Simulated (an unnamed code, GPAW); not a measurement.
# WSeS (model structure): second-harmonic generation and kin

Wanted: χ(2) of WSeS (model structure) below and across the gap. The cell was made here by substitution or stacking, whether or not such a phase is known. The cell is first relaxed with the unnamed code.

Main program and level: GPAW 26.7.0; DFT, PBE, plane-wave PAW (GPAW data sets), scalar-relativistic, independent-particle second-harmonic generation.

This is a report of a sequence of runs, with most program output left out.

## Step 1: Set-up

The cell holds 3 atoms: 1 W, 1 Se and 1 S. Cell: a = 3.295 Å, b = 3.295 Å, c = 30.277 Å, α = 90.0°, β = 90.0°, γ = 120.0°. The S of the upper face replaced by Se in a single layer of WS2. Vacuum lies along c. The height across the vacuum is the one that the program set for its solve, not the one typed.

## Step 2: Relaxation

Spectra hang on bond lengths, so the cell is first brought to its minimum.

This step: DFT, PBE, plane-wave PAW, default files, scalar-relativistic, relaxation (unnamed code).

input.yaml

```yaml
crystal:
  lattice:
    - [3.2954032283, -2.9e-09, 0.0]
    - [-1.6477016117, 2.8539029129, 0.0]
    - [0.0, 0.0, 19.125]
  atoms:
    - { symbol: W, position: [0.0, 0.0, 0.5] }
    - { symbol: Se, position: [0.3333333333, 0.6666666667, 0.58466425] }
    - { symbol: S, position: [0.3333333333, 0.6666666667, 0.41533575] }
  periodic: [true, true, false]
kpoints:
  mp_grid: { grid: [8, 8, 1] }
scf:
  occupations: { method: fermi_dirac, width: 0.05 }
hamiltonian:
  xc: pbe
output:
  forces: true
  stress: true
relax:
  f_tol: 0.02
  max_steps: 50
  cell: {}
```

On the command line:

```sh
> dft run input.yaml --threads 1 --pin off --max-ram 4096MiB --backend cpu --events-out ev --progress --plain --runs-dir out
```

Wall time 28 s (1 thread of Arm Neoverse V2, shared host); peak memory 0.45 GiB.

With the open boundary the program solves in a cell lengthened to 30.3 Å along the normal; volumes below are of that cell.

Step by step:

```tsv
step	energy less that of the first step (eV)	largest force component (eV/Å)	volume (Å³)
1	0.0000	2.4901	284.75
2	-0.0757	1.6489	275.51
3	-0.1256	0.0879	278.00
4	-0.1261	0.0452	277.47
5	-0.1262	0.0048	277.28
6*	-0.1259	0.0047	277.28
```

Relaxation steps marked * repeat the geometry before them on a plane-wave basis chosen anew for their cell, so energy and pressure can jump there.

Forces are held to the 6 operations that the run works with; a distortion that breaks them can't arise in this run.

```tsv
cell as run	before	after	change
a (Å)	3.295	3.252	-1.3 %
b (Å)	3.295	3.252	-1.3 %
```

The atoms that moved most (Å, along periodic axes as changes of fractional coordinates times the final cell, across vacuum about the mean position):

```tsv
atom	dx	dy	dz	length
W1	0.000	0.000	-0.059	0.059
Se2	0.000	0.000	0.035	0.035
S3	0.000	0.000	0.023	0.023
```

The relaxed structure:

```
W Se S
1.0
     3.25192    0.00000    0.00000
    -1.62596    2.81624    0.00000
     0.00000    0.00000   30.27682
W Se S
1 1 1
Cartesian
  0.0000 0.0000 9.5039
  0.0000 1.8775 11.2170
  0.0000 1.8775 7.9666
```

The relaxation ends with a largest force component of 0.0047 eV/Å.

## Step 3: Ground state

The self-consistent density comes first; it also tells whether there is a gap, which decides the occupations and the need for a Drude term.

This step: DFT, PBE, plane-wave PAW (GPAW data sets), scalar-relativistic, ground state (GPAW 26.7.0).

The cell differs from the one that the last finished run ended in (c 30.277 → 19.125 Å).

gs.py

```python
from ase import Atoms
from ase.dft.bandgap import bandgap
from gpaw import GPAW, PW, FermiDirac

atoms = Atoms(['W', 'Se', 'S'],
              cell=[[3.251916839392, -0.000000002843, 0.000000000000],
                    [-1.625958417233, 2.816242595329, 0.000000000000],
                    [0.000000000000, 0.000000000000, 19.125000000000]],
              scaled_positions=[[1.000000000000, 1.000000000000, 0.495406698800],
                                [0.333333333333, 0.666666666667, 0.584978641600],
                                [0.333333333333, 0.666666666667, 0.415021358400]],
              pbc=[True, True, False])
atoms.calc = GPAW(mode=PW(500), xc='PBE', kpts={'size': (8, 8, 1), 'gamma': True},
                  occupations=FermiDirac(0.05), maxiter=150, txt='gs.txt')
print('energy (eV)', atoms.get_potential_energy())
print('Fermi level (eV)', atoms.calc.get_fermi_level())
print('valence electrons', atoms.calc.get_number_of_electrons())
print('gap (eV)', bandgap(atoms.calc, output=None)[0])
print('direct gap (eV)', bandgap(atoms.calc, direct=True, output=None)[0])
atoms.calc.write('gs.gpw')
```

On the command line:

```sh
> OMP_NUM_THREADS=1 python gs.py
```

This step gave:

| Item | Value |
| --- | --- |
| energy | -21.22 eV |
| Fermi energy | -0.08521 eV |
| gap on the k-mesh | 1.990 eV |
| direct gap on the mesh | 2.080 eV |
| electrons | 26 |

There is a gap, 1.99 eV on this mesh (points off the mesh can give less).

## Step 4: Momentum matrix elements

First the matrix elements, on the mesh without point-group folding.

This step: DFT, PBE, plane-wave PAW (GPAW data sets), scalar-relativistic, bands at fixed density, momentum matrix elements (GPAW 26.7.0).

nlo.py

```python
from ase.dft.bandgap import bandgap
from gpaw import GPAW, FermiDirac
from gpaw.nlopt.matrixel import make_nlodata

calc = GPAW('gs.gpw').fixed_density(kpts={'size': (17, 17, 1), 'gamma': True}, nbands=35, convergence={'bands': 29},
                                    occupations=FermiDirac(0.001), symmetry={'point_group': False, 'time_reversal': True}, txt='nlo.txt')
print('gap (eV)', bandgap(calc, output=None)[0])
print('direct gap (eV)', bandgap(calc, direct=True, output=None)[0])
print('top band over the Fermi level (eV)', min(calc.get_eigenvalues(kpt=k)[28] for k in range(len(calc.get_ibz_k_points()))) - calc.get_fermi_level())
calc.write('nlo.gpw', mode='all')
make_nlodata('nlo.gpw', ni=1, nf=29).write('mml.npz')
```

On the command line:

```sh
> OMP_NUM_THREADS=1 python nlo.py
```

Read-outs, printed or worked out from the files:

| Property | Result |
| --- | --- |
| direct gap on the mesh | 1.799 eV |

## Step 5: Second-harmonic generation

The second-order response, which needs sums over three bands.

This step: DFT, PBE, plane-wave PAW (GPAW data sets), scalar-relativistic, independent-particle second-harmonic generation (GPAW 26.7.0).

shg.py

```python
import numpy as np
from gpaw.mpi import world
from gpaw.nlopt.basic import NLOData
from gpaw.nlopt.shg import get_shg

nlodata = NLOData.load('mml.npz', comm=world)
w = np.linspace(0.05, 6, 121)
for pol in ['xxy', 'xxz', 'zxx']:
    x = get_shg(nlodata, freqs=w, eta=0.05, pol=pol, eshift=0, gauge='lg', out_name=f'shg_{pol}.npy')
    np.savetxt(f'shg_{pol}.txt', np.c_[w, x[1].real * 1e12, x[1].imag * 1e12], fmt='%.5g', header='eV, Re and Im chi(2) in pm/V')
```

On the command line:

```sh
> OMP_NUM_THREADS=1 python shg.py
```

This step gave:

```
largest chi(2) component at low energy : 107.1 nm pm/V
largest chi(2) at a resonance          : 686.4 nm pm/V
```

Sum at mesh points, not converged in k. Table of |χ(2)(−2ω;ω,ω)| by pump photon energy; values in nm pm/V:

```tsv
pump photon energy (eV)	xxy	xxz	zxx
0.2	112	8.95	21.1
0.4	129	9.90	22.2
0.6	171	12.0	24.7
0.8	315	16.1	32.4
1.0	240	38.0	40.0
1.2	364	68.8	16.3
1.4	500	119	17.1
1.6	292	165	114
1.8	427	140	205
2.0	684	144	103
2.2	501	95.0	199
2.4	352	137	217
2.6	601	67.3	399
2.8	461	15.2	308
3.0	499	47.9	254
3.2	492	163	183
3.4	224	63.3	60.8
3.6	272	114	159
3.8	215	109	173
4.0	155	50.2	129
4.2	241	88.2	108
4.4	37.7	80.7	117
4.6	122	42.6	85.9
4.8	108	60.6	51.6
5.0	81.5	60.6	89.7
5.2	28.3	46.3	138
5.4	38.1	79.2	58.9
5.6	29.3	94.2	56.5
5.8	79.2	30.0	20.5
6.0	69.6	66.3	18.7
```

## Step 6: Summary of results

```yaml
largest_chi_2_component_at_low_energy_second_harmonic_generation_xxy: 107 nm pm/V
```

The largest component at low energy is 107 nm pm/V; the highest resonance of the components run reaches 686 nm pm/V on the program's fine grid, a height that hangs on mesh and broadening. Heights and fine structure depend on the k-mesh and the broadening typed. These are independent-particle sums without local fields or excitons, and a gap that is too small makes χ(2) too large. The scripts print values over the cell's volume; the tables give them times the cell height, 1.91 nm. Spin-orbit coupling is left out although heavy atoms are present. Besides steps told in other documents, this task had 1 run with a known fault of program or setting; those not told in a step above aren't shown.

[Machine, clock and banner lines and Python warnings are left out of the logs.]

[Logs are printed without paths, hosts, clocks, repeated set-up lines and the standing remarks that a program may print on its own settings, such as how far it seeks lower states.]

[Hosts, paths, dates, database ids (printed as entryN), source tags and the programs' standing remarks are cut or masked in the printed files.]
